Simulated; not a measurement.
# V_Mg (+1) in a 56-atom cell of LiMgVO4 (Cmcm), part 2 of 2

Aim: the structure, spin and electronic states of V_Mg in LiMgVO4 (Cmcm) with charge +1. The model is a cell of 56 host atoms with 1 Mg taken out.

Plane-wave PAW DFT, PBEsol; relaxation and single points of a defect supercell at fixed charge in a uniform background.

So far: The starting structure; Relaxing the atoms, PBEsol.

### 3. Levels and charges at this geometry

Level of this step: plane-wave PAW DFT, PBEsol; single point of a charged defect supercell on the structure relaxed with PBEsol.

Defect states can disperse in a cell of this size, so the energy is taken again at a 2×2×2 shifted mesh, on the relaxed structure. This run also reports how far each state near the gap is spread, and the spin density at the nuclei.

The sampling is now a 2×2×2 shifted mesh.

The input, qp1_M3.point/input.yaml:

```yaml
crystal:
  checkpoint: "../qp1_M3.relax.run"
  host: checkpoint
total_charge: 1
basis:
  ecutwfc: 420
  xc_grid: 2
hamiltonian:
  xc: pbesol
kpoints:
  mp_grid: { grid: [2, 2, 2], shift: [0.5, 0.5, 0.5] }
magnetization:
  spin_polarized: true
  initial_magnetization: 3
  spin_locking: { lock_magnetization: hard }
scf:
  occupations: { method: fermi_dirac, width: 0.01 }
  max_iter: 100
output:
  forces: true
  eigenvalues: true
  charged_corrections:
    epsilon: [3.63, 3.69, 3.6]
    static_epsilon: [12.15, 8.58, 7.38]
    defect_position: [0.25, 0.75, 0.75]
  eigenstates: { localisation: true }
  populations: true
  efg: {}
checkpoint:
  read: "../qp1_M3.relax.run"
  write: "../qp1_M3.point.run"
  compress: false
  write_wavefunctions: false
  write_every: 100000
```

The run is started by

```sh
dft run input.yaml --threads 4 --pin off --max-ram 7536MiB --backend cpu --events-out ev --progress --plain --runs-dir out
```

Numbers of over 12 decimals in the logs are rounded to 6 here.

Output:

```text
[...]
crystal.checkpoint: the structure is that of <dir>, a `relax` run, at its step 11: its result, under pbesol at a charge of 1 e; 55 atoms read, 0 with a starting moment; crystal.structure_sha256 for this input is
[...]
Crystal: 55 atoms, lattice volume = 599.453 Å³
Basis set: ecut = 420 eV, 11639 PW (Γ), exchange–correlation on 144×120×144 points (8 copies of the dense FFT grid, shifted against one another)
Bands: 251, of which v1, the nominal top of the filled ones, is band 195 counted from 1 (194 counted from 0)
Symmetry: 1 space group operations
[...]
k-points: 4 of 8 (time reversal used)
[...]
Stability of the state it starts from, as read at its close in the collinear treatment: not read negative (Ritz values of 1 − χ₀K, real part plus size of imaginary part, from 0.89 to 0.96, by its mixing steps under no symmetry); [...]
Starting moments: Σ|m| = 3 μB on 55 of 55 sites; this step starts from the density that it was given
[...]
iter 1 solved again at ethr=3.25e-6 eV; its pass at ethr=3.10e-3 eV (dr2=1.26e-2 eV) is discarded
[...]
SCF iter  14: F=-56094.564430 eV  HF=-56094.564430 eV  |F-HF|=1.17e-9  |Δ(HF+E_count)|=   2.02e-9  Δρ=6.01e-7 (↑4.74e-7 ↓6.01e-7)  dr2=7.57e-9  dr2_m=5.52e-10  M=3.000 μB ∫|m|=3.617 μB  ethr=1.29e-11  ⟨swp⟩=2.0  Hψ=3580  notcnv=0
SCF 1 converged in 14 iterations: F = -56094.564430 eV  dr2 = 7.57e-9
[...]
SCF converged after 14 iterations
[...]
Magnetization: 3.0000 μB (196.0000 up, 193.0000 down)
Absolute magnetization: 3.6197 μB (∫|ρ↑−ρ↓|, with the PAW one-centre terms)
[...]
Per-site moments (μB) at R_I (Å): [(-0.000358257, 0.783855), (-0.000338977, 0.790845), (-0.000901076, 0.788438), [... 52 left out ...]
Free energy (F): -56094.564430 eV
[...]
Internal energy: -56094.562859 eV  (E = F + TS)
E sigma→0 (E₀):  -56094.563644 eV
Entropy (-TS):   -0.001571 eV (-0.029 meV/atom)
Fermi energy:    4.694609 (↑ 6.490640, ↓ 4.694596) eV
[...]
--- Forces (eV/Å), atoms counted from 1 ---
  atom   1  Li     0.00359493     0.00324002     0.00209576
  atom   2  Li    -0.00547858     0.00329942    -0.01033371
  [... 1 atom left out ...]
  atom   4  Li     0.00105832    -0.00446281    -0.00543814
  [... 3 atoms left out ...]
  atom   8  Li    -0.00072024     0.00375841     0.01246135
  atom   9  Mg     0.01260636    -0.00944672    -0.02673779
  [... 2 atoms left out ...]
  atom  12  Mg    -0.01070802     0.00864442     0.02726391
  [... 12 atoms left out ...]
  atom  25  O     -0.01233057    -0.01139027     0.01878864
  [... 3 atoms left out ...]
  atom  29  O     -0.00703358    -0.01502213    -0.00541130
  [... 3 atoms left out ...]
  atom  33  O      0.02582880     0.01755893     0.00751363
  [... 7 atoms left out ...]
  atom  41  O      0.02017526     0.01111002    -0.03221315
  [... 5 atoms left out ...]
  atom  47  O     -0.00120058    -0.00981141    -0.00770760
  [... 3 atoms left out ...]
  atom  51  O      0.00456749     0.02064510     0.01570709
  [... 4 atoms left out ...]
  max |Σ_I F_I| component: 3.98e-5 eV/Å
--- PAW observables at the nuclei: V_zz in 10²¹ V/m², potentials from the cell's mean, atoms counted from 1 ---
  [... 6 lines on atoms farther from the defect left out ...]
  atom   4  Li V_zz =    -0.177143   η = 0.3478   by run symmetry: allowed
            electrostatic potential = -168.949566 V   contact ρ = 93.026486 e/Å³   contact ρ_s (e/Å³): all electrons -0.006561, valence -0.006523
  [... 6 lines on atoms farther from the defect left out ...]
  atom   8  Li V_zz =    -0.174960   η = 0.5033   by run symmetry: allowed
[...]
atom   9  Mg V_zz =    +0.290224   η = 0.3040   by run symmetry: allowed
[...]
atom  12  Mg V_zz =    +0.322926   η = 0.2528   by run symmetry: allowed
[...]
atom  25  O  V_zz =    +9.983032   η = 0.2565   by run symmetry: allowed
[...]
atom  29  O  V_zz =    +2.048020   η = 0.7605   by run symmetry: allowed
[...]
atom  33  O  V_zz =    -1.246894   η = 0.3063   by run symmetry: allowed
[...]
atom  41  O  V_zz =    +9.270924   η = 0.2529   by run symmetry: allowed
[...]
atom  47  O  V_zz =    +1.846293   η = 0.8380   by run symmetry: allowed
[...]
atom  51  O  V_zz =    -1.288015   η = 0.6099   by run symmetry: allowed
[...]
F Makov-Payne    = n/a  (the rows are of the electrons' constant alone; dft place-levels tells what screens the charge)
[...]
--- Band table (eV; the first three rows and the last of 8) ---
[...]
[... further k-points left out ...]
--- Löwdin populations: 55 sites ---
  site symbol       q [e]    m [muB]
     0     Li      2.2887    -0.0018
     1     Li      2.2787    -0.0014
  [... 1 atom left out ...]
     3     Li      2.2820    -0.0029
  [... 3 atoms left out ...]
     7     Li      2.2815    -0.0028
     8     Mg      8.3913    -0.0018
  [... 2 atoms left out ...]
    11     Mg      8.3913    -0.0018
  [... 12 atoms left out ...]
    24      O      6.5027     0.3851
  [... 3 atoms left out ...]
    28      O      6.6815     0.0958
  [... 3 atoms left out ...]
    32      O      6.7043     0.0940
  [... 7 atoms left out ...]
    40      O      6.5038     0.3605
  [... 5 atoms left out ...]
    46      O      6.6893     0.1028
  [... 3 atoms left out ...]
    50      O      6.7088     0.0973
  [... 4 atoms left out ...]
  spilling = 0.005118 (of n_electrons = 389.000000)
```

Run time: 2.2 min. Hardware: 4 threads of Arm Neoverse V1, shared host; peak memory 3.3 GiB; 8 min of CPU time.

In the SCF lines HF is the Harris–Foulkes energy and dr2 the Hartree energy of the density residual, in eV; the loop may stop once dr2 is under the threshold and the program's other checks hold. Hψ counts applications of the Hamiltonian.

Under PBEsol at a 2×2×2 shifted mesh the largest force component on this structure is 0.07 eV/Å.

States next to the filling edge at the first k-point, on the run's own zero (eigenstates.tsv). The participation number counts the atoms that a state is spread over, of 55; bands count from 0.

| spin | band | energy (eV) | occupation | participation | largest share on | share |
| --- | --- | --- | --- | --- | --- | --- |
| down | 187 | 4.352 | 1.00 | 24.2 | O51 | 0.08 |
| down | 188 | 4.385 | 1.00 | 24.3 | O37 | 0.10 |
| down | 189 | 4.486 | 1.00 | 24.5 | O47 | 0.08 |
| down | 190 | 4.545 | 1.00 | 21.4 | O54 | 0.08 |
| down | 191 | 4.606 | 1.00 | 16.1 | O51 | 0.12 |
| down | 192 | 4.633 | 1.00 | 19.9 | O51 | 0.13 |
| down | 193 | 4.836 | 0.00 | 15.6 | O38 | 0.13 |
| down | 194 | 4.987 | 0.00 | 9.6 | O41 | 0.20 |
| down | 195 | 5.205 | 0.00 | 8.7 | O40 | 0.22 |
| down | 196 | 8.375 | 0.00 | 12.0 | V16 | 0.19 |
| down | 197 | 8.453 | 0.00 | 8.7 | V16 | 0.23 |
| up | 190 | 4.285 | 1.00 | 20.4 | O47 | 0.10 |
| up | 191 | 4.334 | 1.00 | 21.2 | O38 | 0.10 |
| up | 192 | 4.391 | 1.00 | 12.6 | O24 | 0.17 |
| up | 193 | 4.504 | 1.00 | 22.1 | O26 | 0.11 |
| up | 194 | 4.565 | 1.00 | 23.0 | O43 | 0.09 |
| up | 195 | 4.609 | 1.00 | 25.6 | O51 | 0.08 |
| up | 196 | 8.376 | 0.00 | 9.9 | V16 | 0.25 |
| up | 197 | 8.405 | 0.00 | 7.2 | V16 | 0.29 |
| up | 198 | 8.470 | 0.00 | 9.9 | V20 | 0.25 |
| up | 199 | 8.510 | 0.00 | 10.1 | V20 | 0.24 |
| up | 200 | 8.530 | 0.00 | 11.6 | V21 | 0.18 |

Under PBEsol at the first k-point of a 2×2×2 shifted mesh, the highest filled state is spin down, spread over 20 of 55 atoms, and the lowest empty one, 0.20 eV above it, is spin down, spread over 16 of 55 atoms.

Valence electrons by atom (Löwdin), nearest atoms first, with the excess over far atoms of the same element, which can also hold differences between inequivalent host sites (the log counts sites from 0):

| atom | distance from the centre (Å) | electrons | excess |
| --- | --- | --- | --- |
| O41 | 2.23 | 6.504 | -0.324 |
| O25 | 2.24 | 6.503 | -0.325 |
| O47 | 2.34 | 6.689 | -0.139 |
| O33 | 2.35 | 6.704 | -0.124 |
| O51 | 2.35 | 6.709 | -0.119 |
| O29 | 2.35 | 6.682 | -0.146 |
| Mg9 | 3.07 | 8.391 | -0.009 |
| Mg12 | 3.08 | 8.391 | -0.009 |

The largest moments in the atoms' spheres: O40 0.31, O25 0.30, O41 0.28, O27 0.25, O38 0.13, O24 0.13 μB.

Isotropic hyperfine couplings from the contact spin densities (Fermi contact term with core polarisation, no dipolar part), the largest:

| atom | isotope | distance from the centre (Å) | contact spin density (e/Å³) | A (MHz) |
| --- | --- | --- | --- | --- |
| O40 | 17O | 3.43 | 0.316 | -9.5 |
| V21 | 51V | 3.46 | -0.122 | -7.1 |
| O25 | 17O | 2.24 | 0.223 | -6.7 |
| O27 | 17O | 3.44 | 0.207 | -6.2 |
| V18 | 51V | 3.46 | -0.103 | -6.0 |
| V20 | 51V | 3.48 | -0.0979 | -5.7 |
| V16 | 51V | 3.47 | -0.0872 | -5.1 |
| V17 | 51V | 3.46 | -0.0712 | -4.1 |
| V22 | 51V | 3.48 | -0.0676 | -3.9 |
| O41 | 17O | 2.23 | 0.104 | -3.1 |

From the caveats of place-levels on the PBEsol run of this state at a 2×2×2 shifted mesh, each cut to its opening words:

- charge +1 (3 μB): it parts from the run at its places by a charge that spreads by about 3.2 Å along one vector (1.3 Å or more is wide), by its potential at epsilon [3.63, 3.69, [...]
- charge +1 (3 μB): a band-filling correction moves a carrier to the host's band edge, which changes its energy by -0.205 eV
- charge +1 (3 μB): its alignment with the host at atomic sites is doubtful: the mean over the far sites moves by -0.0832 eV from their farther parts to their nearer, more than [...]

### 4. What came out

```yaml
charge: +1
total_moment: 3.00 μB, locked in the input
energy_gained_in_the_first_finished_relaxation_of_this_state_as_set_up: 1.67 eV, from the randomly displaced start
largest_displacement_from_the_ideal_sites: 0.29 Å
atoms_nearest_to_the_centre: O 2.23, O 2.24, O 2.34, O 2.35, O 2.35, O 2.35 Å
highest_filled_state_at_the_first_k_point: spin down, spread over 20 of 55 atoms
lowest_empty_state_at_the_first_k_point: 0.20 eV above it, spin down, spread over 16 of 55 atoms
largest_moment_in_an_atom_s_sphere: 0.31 μB on O40; 2 others come within a tenth of that
```

**Reading.** At charge +1 the cell relaxes by 1.67 eV from its start (a figure that depends in part on that start) in its first finished relaxation; after the last one (PBEsol) atoms stand up to 0.29 Å from the ideal sites; at the first k-point the highest filled state is spread over 20 of 55 atoms and the lowest empty one lies 0.20 eV above it. place-levels (PBEsol) holds charge +1 at 3 μB (lowest) and 1 μB (0.00 eV over the lowest), and puts (+1/0) at 0.00 eV (with band filling) above the valence top, with a gap of 3.41 eV. The energy fell by 1.674 eV from the randomly displaced start; against the sites as typed, O25 ends farthest off, by 0.29 Å, once the mean shift is taken out. Against a neutral run at the same places, place-levels reads the difference in charge as wide (3.19 Å where it is widest against the cell, wide from 1.30 Å); the carrier so read can be that of either run. Under PBEsol at a 2×2×2 shifted mesh, the place-levels run that reads this state adds a band-filling term of -0.21 eV, which it does where it finds carriers beyond a band edge of the host. Under PBEsol the spin or a carrier reads as spread out; as far as it is, those hyperfine couplings shrink as the cell grows and aren't those of a centre alone. Keep in mind: the images are only 8.4 Å apart; PBEsol makes the gap too small and tends to spread out bound carriers.

[Logs are printed without paths, hosts, clocks, repeated set-up lines and the standing remarks that a program may print on its own settings, such as how far it seeks lower states.]

[Hosts, paths, dates, database ids (printed as entryN), source tags and the programs' standing remarks are cut or masked in the printed files.]

[A defect's name tells the site on which it was built; relaxed atoms can leave that site.]

[For some hosts the program warned that the k-mesh of the response run may be too coarse for force constants and the static dielectric constant; such warnings are not shown here.]
